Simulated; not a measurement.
**P_Mg (+1) in a 54-atom cell of MgO (Fm-3m)**

Aim: the structure, spin and electronic states of P_Mg in MgO (Fm-3m) with charge +1. The model is a cell of 54 host atoms with 1 Mg taken out and 1 P put in.

Calculated with an electronic-structure code; plane-wave PAW DFT, r2SCAN; relaxation and single points of a defect supercell at fixed charge in a uniform background.

## Step 1: Starting point

The cell holds 54 atoms: 26 Mg, 27 O and 1 P. Cell: a = 8.925 Å, b = 8.925 Å, c = 8.925 Å, α = 60.0°, β = 60.0°, γ = 60.0°. It derives from MgO (space group Fm-3m). Nearest the centre at fractional (0.667, 0.667, 0.333): P51 at 0.00 Å, O28 at 2.10 Å, O44 at 2.10 Å, O32 at 2.10 Å, O34 at 2.10 Å, O46 at 2.10 Å, O50 at 2.10 Å, Mg9 at 2.98 Å. The cell carries charge +1.

Known beforehand: the electronic dielectric constant, 3.24, and the static one, 10.37, from a response run on this crystal (DFPT, PBEsol) at that run's own cell.

The cell's shortest repeat is 8.9 Å.

## Step 2: Relaxation, r2SCAN

Each atom starts 0.05 Å or so off its site in a random direction: a symmetric start keeps its symmetry, and would miss off-centre moves and Jahn–Teller distortions. Forces are taken at one point at (¼, ¼, ¼). The cell holds 1 electron fewer than the neutral one, with a uniform background that keeps it neutral on the whole.

File qp1.relax/input.yaml:

```yaml
crystal:
  lattice:
    - [0.0, 6.31124291, 6.31124291]
    - [6.31124291, 0.0, 6.31124291]
    - [6.31124291, 6.31124291, 0.0]
  atoms:
    - { symbol: Mg, position: [0.0, 0.0, 0.0] }
    - { symbol: O, position: [0.16666667, 0.16666667, 0.16666667] }
    - { symbol: Mg, position: [0.0, 0.0, 0.33333333] }
    - { symbol: O, position: [0.16666667, 0.16666667, 0.5] }
    - { symbol: Mg, position: [0.0, 0.0, 0.66666667] }
    - { symbol: O, position: [0.16666667, 0.16666667, 0.83333333] }
    - { symbol: Mg, position: [0.0, 0.33333333, 0.0] }
    - { symbol: O, position: [0.16666667, 0.5, 0.16666667] }
    - { symbol: Mg, position: [0.0, 0.33333333, 0.33333333] }
    - { symbol: O, position: [0.16666667, 0.5, 0.5] }
    - { symbol: Mg, position: [0.0, 0.33333333, 0.66666667] }
    - { symbol: O, position: [0.16666667, 0.5, 0.83333333] }
    - { symbol: Mg, position: [0.0, 0.66666667, 0.0] }
    - { symbol: O, position: [0.16666667, 0.83333333, 0.16666667] }
    - { symbol: Mg, position: [0.0, 0.66666667, 0.33333333] }
    - { symbol: O, position: [0.16666667, 0.83333333, 0.5] }
    - { symbol: Mg, position: [0.0, 0.66666667, 0.66666667] }
    - { symbol: O, position: [0.16666667, 0.83333333, 0.83333333] }
    - { symbol: Mg, position: [0.33333333, 0.0, 0.0] }
    - { symbol: O, position: [0.5, 0.16666667, 0.16666667] }
    - { symbol: Mg, position: [0.33333333, 0.0, 0.33333333] }
    - { symbol: O, position: [0.5, 0.16666667, 0.5] }
    - { symbol: Mg, position: [0.33333333, 0.0, 0.66666667] }
    - { symbol: O, position: [0.5, 0.16666667, 0.83333333] }
    - { symbol: Mg, position: [0.33333333, 0.33333333, 0.0] }
    - { symbol: O, position: [0.5, 0.5, 0.16666667] }
    - { symbol: Mg, position: [0.33333333, 0.33333333, 0.33333333] }
    - { symbol: O, position: [0.5, 0.5, 0.5] }
    - { symbol: Mg, position: [0.33333333, 0.33333333, 0.66666667] }
    - { symbol: O, position: [0.5, 0.5, 0.83333333] }
    - { symbol: Mg, position: [0.33333333, 0.66666667, 0.0] }
    - { symbol: O, position: [0.5, 0.83333333, 0.16666667] }
    - { symbol: Mg, position: [0.33333333, 0.66666667, 0.33333333] }
    - { symbol: O, position: [0.5, 0.83333333, 0.5] }
    - { symbol: Mg, position: [0.33333333, 0.66666667, 0.66666667] }
    - { symbol: O, position: [0.5, 0.83333333, 0.83333333] }
    - { symbol: Mg, position: [0.66666667, 0.0, 0.0] }
    - { symbol: O, position: [0.83333333, 0.16666667, 0.16666667] }
    - { symbol: Mg, position: [0.66666667, 0.0, 0.33333333] }
    - { symbol: O, position: [0.83333333, 0.16666667, 0.5] }
    - { symbol: Mg, position: [0.66666667, 0.0, 0.66666667] }
    - { symbol: O, position: [0.83333333, 0.16666667, 0.83333333] }
    - { symbol: Mg, position: [0.66666667, 0.33333333, 0.0] }
    - { symbol: O, position: [0.83333333, 0.5, 0.16666667] }
    - { symbol: Mg, position: [0.66666667, 0.33333333, 0.33333333] }
    - { symbol: O, position: [0.83333333, 0.5, 0.5] }
    - { symbol: Mg, position: [0.66666667, 0.33333333, 0.66666667] }
    - { symbol: O, position: [0.83333333, 0.5, 0.83333333] }
    - { symbol: Mg, position: [0.66666667, 0.66666667, 0.0] }
    - { symbol: O, position: [0.83333333, 0.83333333, 0.16666667] }
    - { symbol: P, position: [0.66666667, 0.66666667, 0.33333333] }
    - { symbol: O, position: [0.83333333, 0.83333333, 0.5] }
    - { symbol: Mg, position: [0.66666667, 0.66666667, 0.66666667] }
    - { symbol: O, position: [0.83333333, 0.83333333, 0.83333333] }
  host:
    repeats: [3, 3, 3]
    atoms:
      - { symbol: Mg, position: [0.0, 0.0, 0.0] }
      - { symbol: O, position: [0.5, 0.5, 0.5] }
total_charge: 1
basis:
  ecutwfc: 500
  xc_grid: 2
hamiltonian:
  xc: r2scan
  pseudopotentials: { kind: paw, paw: { folder: soft_1 } }
kpoints:
  mp_grid: { grid: [1, 1, 1], shift: [0.25, 0.25, 0.25] }
scf:
  occupations: { method: fixed }
  max_iter: 80
output:
  forces: true
  charged_corrections:
    epsilon: 3.24
    static_epsilon: 10.37
    defect_position: [0.666667, 0.666667, 0.333333]
relax:
  f_tol: 0.02
  max_steps: 80
  random_displacement: { amplitude: 0.05, seed: 3997 }
checkpoint:
  write: "../qp1.relax.run"
  compress: false
  write_wavefunctions: true
  write_every: 100000
```

On the command line:

```bash
dft run input.yaml --threads 4 --pin off --max-ram 7536MiB --backend cpu --events-out ev --progress --plain --runs-dir out
```

Numbers of over 12 decimals in the logs are rounded to 6 here.

The program printed:

```text
[... repeated set-up lines and file paths are left out, and long positions are rounded to six places ...]
Engine: dft, aarch64-unknown-linux-gnu
Pseudopotentials: kind: paw
Pseudopotential: Mg, paw, valence charge 10, recommended cutoff 500 eV (meta_gga), soft_1/Mg.paw
Pseudopotential: O, paw, valence charge 6, recommended cutoff 500 eV (meta_gga), soft_1/O.paw
Pseudopotential: P, paw, valence charge 5, recommended cutoff 500 eV (meta_gga), soft_1/P.paw
Functional definition: r2SCAN
  parameter k0 = 0.174
  parameter k1 = 0.065
  parameter a1 = 4.9479
  exchange = r2scan_x(k0 = k0, k1 = k1, a1 = a1)
  correlation = r2scan_c
Crystal: 54 atoms, lattice volume = 502.776 Å³
Basis set: ecut = 500 eV, 12675 PW (Γ), exchange–correlation on 144×144×144 points (8 copies of the dense FFT grid, shifted against one another)
Bands: 267, of which v1, the nominal top of the filled ones, is band 213 counted from 1 (212 counted from 0)
Symmetry: 1 space group operations
k-points: 1
Non-local potential: Mg, projectors of the file, l = 0: 3, l = 1: 2, l = 2: 1
Non-local potential: O, projectors of the file, l = 0: 2, l = 1: 2, l = 2: 1
Non-local potential: P, projectors of the file, l = 0: 2, l = 1: 2, l = 2: 1
PAW form: soft (Blöchl's): semilocal exchange-correlation on the pseudo side does not see the compensation charge
PAW frozen core: Mg, regenerated for the run's functional (the file was generated under x = pbe(κ = 0.804, μ = 0.219515), c = pbe(β = 0.066725))
PAW frozen core: O, regenerated for the run's functional (the file was generated under x = pbe(κ = 0.804, μ = 0.219515), c = pbe(β = 0.066725))
PAW frozen core: P, regenerated for the run's functional (the file was generated under x = pbe(κ = 0.804, μ = 0.219515), c = pbe(β = 0.066725))
PAW one-centre angular grid: Mg, 302 points (default); XC on 224 Gauss nodes
PAW one-centre angular grid: O, 302 points (default); XC on 160 Gauss nodes
PAW one-centre angular grid: P, 302 points (default); XC on 160 Gauss nodes
Initial density: superposition of atomic densities (chi_scale 0.1, normalization cell, long waves kept (reshape's long-wave potential 0.21 eV rms))
Initial wavefunctions: pseudopotential atomic-orbital guess
Functional: x = r2scan, c = r2scan; τ floored in thin density (d = 2e-4 eV/Å³)
SCF iter   1: F=—  HF=-66282.863601 eV  |F-HF|=—  |Δ(HF+E_count)|=         —  Δρ=8.71e-2  dr2=3.20e1  dr2_τ=2.06e0  ethr=3.10e-3  ⟨swp⟩=5.0  Hψ=771  notcnv=0  defer=49
preconditioner: auto → Resta (q_TF=auto, 2.654 Å⁻¹)  ε∞=3.1  [insulator: Δε(μ)=2.208 eV  Ē_g=17.023 eV  n_scr=168 (ndim 8)  ℏωp=24.5 eV  f_vac=0.000  ε∞_Penn≈3.1]
SCF iter   2: F=—  HF=-66285.673943 eV  |F-HF|=—  |Δ(HF+E_count)|=    2.81e0  Δρ=4.35e-2  dr2=7.17e0  dr2_τ=3.09e-1  ethr=3.10e-3  ⟨swp⟩=3.0  Hψ=479  notcnv=0  defer=50
SCF iter   3: F=—  HF=-66288.851071 eV  |F-HF|=—  |Δ(HF+E_count)|=    3.18e0  Δρ=1.12e-2  dr2=4.99e-1  dr2_τ=4.26e-2  ethr=1.68e-3  ⟨swp⟩=4.0  Hψ=584  notcnv=0  defer=50
SCF iter   4: F=—  HF=-66289.129064 eV  |F-HF|=—  |Δ(HF+E_count)|=   2.78e-1  Δρ=7.22e-3  dr2=1.90e-1  dr2_τ=2.64e-2  ethr=1.17e-4  ⟨swp⟩=3.0  Hψ=398  notcnv=0  defer=52
SCF iter   5: F=—  HF=-66289.093761 eV  |F-HF|=—  |Δ(HF+E_count)|=   3.53e-2  Δρ=1.15e-3  dr2=3.71e-3  dr2_τ=3.19e-4  ethr=4.46e-5  ⟨swp⟩=3.0  Hψ=332  notcnv=0  defer=52
SCF iter   6: F=—  HF=-66289.098911 eV  |F-HF|=—  |Δ(HF+E_count)|=   5.15e-3  Δρ=6.70e-4  dr2=1.78e-3  dr2_τ=2.10e-4  ethr=8.70e-7  ⟨swp⟩=3.0  Hψ=372  notcnv=0  defer=52
SCF iter   7: F=—  HF=-66289.098637 eV  |F-HF|=—  |Δ(HF+E_count)|=   2.74e-4  Δρ=1.05e-4  dr2=4.46e-5  dr2_τ=5.43e-6  ethr=4.17e-7  ⟨swp⟩=2.0  Hψ=328  notcnv=0  defer=52
SCF iter   8: F=-66289.098653 eV  HF=-66289.098652 eV  |F-HF|=1.53e-6  |Δ(HF+E_count)|=   1.48e-5  Δρ=2.78e-5  dr2=2.30e-6  dr2_τ=2.98e-7  ethr=2.35e-9  ⟨swp⟩=5.0  Hψ=862  notcnv=0
SCF 1 converged in 8 iterations: F = -66289.098653 eV  dr2 = 2.30e-6
  greatest PAW one-centre occupation: 1.000 electrons in one spin orbital (limit 2), on the Mg atom at site 36 (counted from 0), in its partial waves of l = 0
relax step   1: F+E_penalty+E_count = -66289.09865349 eV  Δ(F+E_penalty+E_count) = +0.000e0 eV  max|allowed force component| = 1.345e0 eV/Å  Δτ_max = 0.0000 Å  (8 SCF iters, dr2 threshold 1.00e-5 eV, accepted)
[... the SCF cycles and remarks between the steps are left out from here to the last step ...]
relax step   2: F+E_penalty+E_count = -66289.93662330 eV  Δ(F+E_penalty+E_count) = -8.380e-1 eV  max|allowed force component| = 6.056e-1 eV/Å  Δτ_max = 0.0532 Å  (6 SCF iters, dr2 threshold 1.00e-4 eV, accepted)
relax step   3: F+E_penalty+E_count = -66290.13137545 eV  Δ(F+E_penalty+E_count) = -1.948e-1 eV  max|allowed force component| = 2.786e-1 eV/Å  Δτ_max = 0.0283 Å  (5 SCF iters, dr2 threshold 2.29e-5 eV, accepted)
relax step   4: F+E_penalty+E_count = -66290.17991627 eV  Δ(F+E_penalty+E_count) = -4.854e-2 eV  max|allowed force component| = 2.324e-1 eV/Å  Δτ_max = 0.0183 Å  (5 SCF iters, dr2 threshold 1.57e-5 eV, accepted)
relax step   5: F+E_penalty+E_count = -66290.19766530 eV  Δ(F+E_penalty+E_count) = -1.775e-2 eV  max|allowed force component| = 2.756e-1 eV/Å  Δτ_max = 0.0136 Å  (5 SCF iters, dr2 threshold 1.14e-5 eV, accepted)
relax step   6: F+E_penalty+E_count = -66290.24705962 eV  Δ(F+E_penalty+E_count) = -4.939e-2 eV  max|allowed force component| = 3.824e-1 eV/Å  Δτ_max = 0.0493 Å  (5 SCF iters, dr2 threshold 5.29e-5 eV, accepted)
relax step   7: F+E_penalty+E_count = -66290.33095811 eV  Δ(F+E_penalty+E_count) = -8.390e-2 eV  max|allowed force component| = 5.142e-1 eV/Å  Δτ_max = 0.0425 Å  (5 SCF iters, dr2 threshold 1.00e-4 eV, accepted)
relax step   8: F+E_penalty+E_count = -66290.44220392 eV  Δ(F+E_penalty+E_count) = -1.112e-1 eV  max|allowed force component| = 4.148e-1 eV/Å  Δτ_max = 0.0530 Å  (6 SCF iters, dr2 threshold 1.00e-4 eV, accepted)
relax step   9: F+E_penalty+E_count = -66289.79361670 eV  Δ(F+E_penalty+E_count) = +6.486e-1 eV  max|allowed force component| = 5.324e0 eV/Å  Δτ_max = 0.1924 Å  (7 SCF iters, dr2 threshold 1.00e-4 eV, rejected (line search))
relax step  10: F+E_penalty+E_count = -66290.64806540 eV  Δ(F+E_penalty+E_count) = -2.059e-1 eV  max|allowed force component| = 3.610e-1 eV/Å  Δτ_max = 0.0962 Å  (9 SCF iters, accepted)
relax step  11: F+E_penalty+E_count = -66290.74440611 eV  Δ(F+E_penalty+E_count) = -9.634e-2 eV  max|allowed force component| = 3.507e-1 eV/Å  Δτ_max = 0.1000 Å  (6 SCF iters, dr2 threshold 8.48e-5 eV, accepted)
relax step  12: F+E_penalty+E_count = -66290.75700131 eV  Δ(F+E_penalty+E_count) = -1.260e-2 eV  max|allowed force component| = 8.364e-2 eV/Å  Δτ_max = 0.0315 Å  (4 SCF iters, dr2 threshold 9.31e-5 eV, accepted)
relax step  13: F+E_penalty+E_count = -66290.75770518 eV  Δ(F+E_penalty+E_count) = -7.039e-4 eV  max|allowed force component| = 3.411e-2 eV/Å  Δτ_max = 0.0061 Å  (5 SCF iters, dr2 threshold 4.37e-7 eV, accepted)
SCF iter   1: F=—  HF=-66290.757239 eV  |F-HF|=—  |Δ(HF+E_count)|=         —  Δρ=2.33e-4  dr2=1.39e-4  dr2_τ=2.02e-3  ethr=5.17e-7  ⟨swp⟩=5.0  Hψ=473  notcnv=0  defer=52
SCF iter   2: F=—  HF=-66290.757265 eV  |F-HF|=—  |Δ(HF+E_count)|=   2.57e-5  Δρ=1.27e-4  dr2=4.42e-5  dr2_τ=3.77e-6  ethr=3.26e-8  ⟨swp⟩=2.0  Hψ=462  notcnv=0  defer=52
SCF iter   3: F=—  HF=-66290.757833 eV  |F-HF|=—  |Δ(HF+E_count)|=   5.67e-4  Δρ=4.32e-5  dr2=6.08e-6  dr2_τ=1.21e-6  ethr=1.04e-8  ⟨swp⟩=2.0  Hψ=427  notcnv=0  defer=50
SCF iter   4: F=—  HF=-66290.757833 eV  |F-HF|=—  |Δ(HF+E_count)|=   9.68e-8  Δρ=1.26e-5  dr2=3.54e-7  dr2_τ=5.45e-8  ethr=1.43e-9  ⟨swp⟩=3.0  Hψ=328  notcnv=0  defer=50
SCF iter   5: F=-66290.757833 eV  HF=-66290.757833 eV  |F-HF|=2.28e-8  |Δ(HF+E_count)|=   2.11e-7  Δρ=4.29e-6  dr2=5.11e-8  dr2_τ=5.33e-9  ethr=2.35e-11  ⟨swp⟩=5.0  Hψ=806  notcnv=0
SCF 14 converged in 5 iterations: F = -66290.757833 eV  dr2 = 5.11e-8
relax step  14: F+E_penalty+E_count = -66290.75783289 eV  Δ(F+E_penalty+E_count) = -1.277e-4 eV  max|allowed force component| = 1.183e-2 eV/Å  Δτ_max = 0.0040 Å  (5 SCF iters, accepted)
NSCF: frozen V_eff on 1 k-points
the band table was solved once a step of the walk had ended and its energy, with any forces and stress, was formed, with the checks that follow a solve (1134 applications of the Hamiltonian). They found nothing against the state; [...]
iter 1 solved again at ethr=1.20e-11 eV; its pass at ethr=3.10e-3 eV (dr2=5.10e-8 eV) is discarded
SCF iter   1: F=—  HF=-66290.757833 eV  |F-HF|=—  |Δ(HF+E_count)|=         —  Δρ=4.29e-6  dr2=5.11e-8  dr2_τ=5.32e-9  ethr=1.20e-11  ⟨swp⟩=1.0  Hψ=745  notcnv=0
SCF iter   2: F=-66290.757833 eV  HF=-66290.757833 eV  |F-HF|=1.24e-8  |Δ(HF+E_count)|=   2.04e-8  Δρ=2.35e-6  dr2=1.60e-8  dr2_τ=1.55e-9  ethr=1.20e-11  ⟨swp⟩=4.0  Hψ=594  notcnv=0
SCF 15 converged in 2 iterations: F = -66290.757833 eV  dr2 = 1.60e-8
NSCF: frozen V_eff on 1 k-points
the band table was solved once a step of the walk had ended and its energy, with any forces and stress, was formed, with the checks that follow a solve (795 applications of the Hamiltonian). They found nothing against the state; [...]
SCF converged after 2 iterations
Free energy (F): -66290.757833 eV
Harris-Foulkes:  -66290.757833 eV  (|F-HF|=1.24e-8)
Internal energy: -66290.757833 eV  (E = F + TS)
E sigma→0 (E₀):  -66290.757833 eV
Fermi energy:    9.775588 eV
--- Per-component energies (eV) ---
  E_band       = -8092.138855
  E_kinetic    = 6596.651508
  E_local      = -44858.853123  (includes V_loc(G=0)·N_el)
  E_nonlocal   = 6496.214035
  E_hartree    = 15009.565981
  E_xc         = -2699.402571
  E_vxc        = -3856.870137  (∫ρ·V_xc dr)
  E_paw        = -12930.281335  (= ΣΔE_a)
  E_vpaw       = -2734.064383  (= ΣTr[D̂ρ^β])
  E_aug_tail   = 0.007106  (compensation charges beyond the density's cutoff)
  E_vtau       = 245.644164  (kinetic-family band-sum trace: ∫τ·v_τ [+ j·A + Jᵃ·Aᵃ] dr)
  E_ewald      = -33903.024771
  E_core_change = -1.634662  (= ΣΔE_core)
  E_smearing   = -0.000000  (= −TS)
  E_closure    = 0.000000  (closes the sum)
  E_deformation_potential = 18.339138  (in the stress; not in F)
  Σ components = -66290.757833   (vs F -66290.757833, Δ=0.00e0)
--- Forces (eV/Å), atoms counted from 1 ---
  atom   1  Mg    -0.00089771     0.00102364     0.00070687
  atom   2  O     -0.00048509    -0.00099217     0.00019759
  [... 25 atoms left out ...]
  atom  28  O     -0.00461264     0.01167099     0.00876963
  [... 3 atoms left out ...]
  atom  32  O      0.00093697     0.00469799     0.00368108
  [... 1 atom left out ...]
  atom  34  O     -0.00877059    -0.00734179     0.00488904
  atom  35  Mg     0.00255752    -0.00100616    -0.00310645
  [... 8 atoms left out ...]
  atom  44  O      0.00848727     0.00134484    -0.00090018
  [... 1 atom left out ...]
  atom  46  O     -0.00607481    -0.00809620    -0.01092768
  atom  47  Mg    -0.00003599    -0.00293786     0.00311798
  [... 2 atoms left out ...]
  atom  50  O      0.00053617    -0.00382578    -0.00479084
  atom  51  P     -0.00327166     0.00133909    -0.00153217
  [... 1 atom left out ...]
  atom  53  Mg     0.00262184     0.00316555     0.00096879
  [... 1 atom left out ...]
  max |Σ_I F_I| component: 9.68e-3 eV/Å
--- Charged-cell corrections in eV (Makov–Payne, q = +1.000 e, ε = 10.370) ---
  F (periodic)     = -66290.757833  (uncorrected; the corrections below are reported, never added to it)
  E_corr1          = +0.252188  (monopole, q²α_M/2εL)
  F Makov-Payne    = -66290.505645  (F + E_corr1; no measured alignment; for a localised charge, not one spread in a band: unchecked)
  no potential alignment in this run, which stands beside a crystal: run the host's input off dft write-host-input, and read the two finished runs by dft place-levels (neither reads a slab, a wire or a sheet, whose cell leaves a vacuum)
--- Band table (eV) ---
  k-point 0: bands = ["-67.4301", "-67.4275", "-67.4264", "-67.2424", [... 259 left out ...] "21.2272", "21.2832", "21.3398", "21.3772"]
--- Relaxed structure (14 steps of the walk, 13 accepted, 0 SCFs on fresh bases) ---
  F+E_penalty+E_count = -66290.75783289 eV   max|allowed force component| = 1.183e-2 eV/Å
  atoms:
    - { symbol: Mg, position: [0.002779, 0.003789, -0.005341] }
    - { symbol: O, position: [0.166453, 0.167461, 0.163306] }
    [... 25 atoms left out ...]
    - { symbol: O, position: [0.514250, 0.515529, 0.497878] }
    [... 3 atoms left out ...]
    - { symbol: O, position: [0.483228, 0.848032, 0.154367] }
    [... 1 atom left out ...]
    - { symbol: O, position: [0.513914, 0.806216, 0.497397] }
    - { symbol: Mg, position: [0.319334, 0.666411, 0.681250] }
    [... 8 atoms left out ...]
    - { symbol: O, position: [0.847080, 0.484272, 0.154294] }
    [... 1 atom left out ...]
    - { symbol: O, position: [0.805259, 0.515094, 0.497238] }
    - { symbol: Mg, position: [0.665392, 0.320312, 0.681289] }
    [... 2 atoms left out ...]
    - { symbol: O, position: [0.846943, 0.847872, 0.154074] }
    - { symbol: P, position: [0.650646, 0.651794, 0.378869] }
    [... 1 atom left out ...]
    - { symbol: Mg, position: [0.665440, 0.666452, 0.681221] }
    [... 1 atom left out ...]
```

Wall time 1.9 min (4 threads of Arm Neoverse V2, shared host); peak memory 1.5 GiB.

Relaxation path:

| step | energy less that of the first step (eV) | largest force component (eV/Å) |
| --- | --- | --- |
| 1 | 0.0000 | 1.3450 |
| 2 | -0.8380 | 0.6056 |
| 3 | -1.0327 | 0.2786 |
| 4 | -1.0813 | 0.2324 |
| 5 | -1.0990 | 0.2756 |
| 6 | -1.1484 | 0.3824 |
| 7 | -1.2323 | 0.5142 |
| 8 | -1.3436 | 0.4148 |
| 9 | -0.6950 | 5.3243 |
| 10 | -1.5494 | 0.3610 |
| 11 | -1.6458 | 0.3507 |
| 12 | -1.6583 | 0.0836 |
| 13 | -1.6591 | 0.0341 |
| 14 | -1.6592 | 0.0118 |

Relaxation step 9 was tried and not accepted.

The atoms that moved most (Å, from the sites as typed, ahead of the random displacement, the mean shift of all atoms taken out):

```csv
atom,dx,dy,dz,length
P51,0.195,0.194,-0.196,0.338
O28,0.086,0.084,0.187,0.222
O46,0.079,-0.187,-0.083,0.219
O34,-0.186,0.079,-0.085,0.219
O44,-0.176,0.016,-0.014,0.177
O50,0.013,0.014,0.176,0.177
O32,0.016,-0.176,-0.014,0.177
Mg47,0.011,0.092,-0.092,0.130
```

The largest force component ends at 0.0118 eV/Å, within the tolerance of 0.02 eV/Å. The energy fell by 1.66 eV, counted from the randomly displaced start.

Neighbours of P51 at the end:

```
atom  distance (Å)
 O28         1.728
 O34         1.730
 O46         1.730
 O32         2.487
 O44         2.488
 O50         2.490
Mg35         2.834
Mg47         2.835
Mg53         2.836
```

(Part 1 of 2 ends here.)

[Logs are printed without paths, hosts, clocks, repeated set-up lines and the standing remarks that a program may print on its own settings, such as how far it seeks lower states.]

[Hosts, paths, dates, database ids (printed as entryN), source tags and the programs' standing remarks are cut or masked in the printed files.]

[A defect's name tells the site on which it was built; relaxed atoms can leave that site.]

[For some hosts the program warned that the k-mesh of the response run may be too coarse for force constants and the static dielectric constant; such warnings are not shown here.]
